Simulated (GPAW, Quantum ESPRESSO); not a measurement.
CdCl2 (R-3m), Cl K edge of atom 2, with 3 Cd at 2.66 Å (pyramidal, site symmetry 3m). Method: Quantum ESPRESSO XSpectra, LDA, full core hole (charged cell), 9-atom cell with 6.2 Å between holes, 4×4×4 k points, dipole transitions, Lorentzian half width 0.32 eV up to 4 eV, rising linearly to 2.5 eV at 25 eV (counted from xe0, 1.3 eV below the zero used here).

```
Cd Cl
1.0
     1.92500    1.11140    5.82000
    -1.92500    1.11140    5.82000
     0.00000   -2.22280    5.82000
Cd Cl
1 2
Direct
  0.00000 0.00000 0.00000
  0.75000 0.75000 0.75000
  0.25000 0.25000 0.25000
```

Energy from the lowest empty level; a common scale on which the isotropic spectrum has a mean of 1 over the first 20 eV.

```csv
E (eV),curve 1,curve 2
-2.0,0.04,0.05
-1.0,0.07,0.07
0.0,0.19,0.17
1.0,1.00,0.92
2.0,0.58,1.42
3.0,0.30,0.33
4.0,0.82,0.67
5.0,0.98,1.41
6.0,1.21,1.82
7.0,1.71,1.37
8.0,1.38,0.92
9.0,0.95,0.71
10.0,0.79,0.66
11.0,0.79,0.68
12.0,0.78,0.72
13.0,0.77,0.80
14.0,0.83,0.92
15.0,0.93,1.08
16.0,1.07,1.21
17.0,1.20,1.27
18.0,1.26,1.23
19.0,1.23,1.17
20.0,1.17,1.13
21.0,1.13,1.11
22.0,1.13,1.10
23.0,1.12,1.10
24.0,1.12,1.13
25.0,1.11,1.17
26.0,1.12,1.21
27.0,1.15,1.25
28.0,1.18,1.28
29.0,1.21,1.27
30.0,1.24,1.23
31.0,1.26,1.18
32.0,1.24,1.14
```

The database entry behind the starting cell has ideal inner coordinates that were not refined, so it need not match the best structure at ambient conditions.

**Question.** The curves are for the electric vector along different Cartesian axes of the cell as given, averaged over the symmetry-equivalent atoms. Which is which?

Curve 1: along z (c), main maxima 1.4 eV (1.57), 7.2 eV (1.76) and 18.0 eV (1.26). Curve 2: along x (⊥ c) (the other in-plane axis gives the same curve within 3 %), main maxima 1.6 eV (2.56), 5.8 eV (1.87) and 17.0 eV (1.27). A K edge sees empty p states on the absorber. Each direction probes the empty orbitals that point along it. The holes are only 6.2 Å apart, so the shape is probably not converged with cell size; no larger cell was run here. Lifetime broadening is put in by hand, and intensities beyond about 20 eV depend on it and on the partial waves.

What the underlying runs cost (LDA, CdCl2, cutoff 51 Ry), on shared hosts:

| program | run | atoms | k-mesh | core hole | hardware | wall time |
| --- | --- | --- | --- | --- | --- | --- |
| Quantum ESPRESSO's pw.x | SCF | 3 | 8×8×8 | – | 4 MPI ranks of Arm Neoverse V2 | 41 s |
| Quantum ESPRESSO's pw.x | SCF | 9 | 3×4×4 | FCH | 4 MPI ranks of Arm Neoverse V2 | 63 s |
| Quantum ESPRESSO's xspectra.x | a stored spectrum broadened anew | 9 | 4×4×4 | FCH | 1 thread of Arm Neoverse V2 | 3.4 s |

Each time is that of one step. Some steps read the files of earlier runs, which need not all be listed here.

[Banner, clock and machine lines of the logs are left out without a mark of their own.]

[Logs are printed without paths, hosts, clocks, repeated set-up lines and the standing remarks that a program may print on its own settings, such as how far it seeks lower states.]

[Hosts, paths, dates, database ids (printed as entryN), source tags and the programs' standing remarks are cut or masked in the printed files.]

[Lists of maxima count a maximum above −3 eV only where it reaches 4 % of the highest in the window and stands out from its surroundings by 2 % of it (1.5 % where it reaches 55 %); shoulders and weaker maxima are passed over, and of the rest the first, up to two pre-edge ones and the few strongest are named.]

[This study's Quantum ESPRESSO runs used version 7.5.]
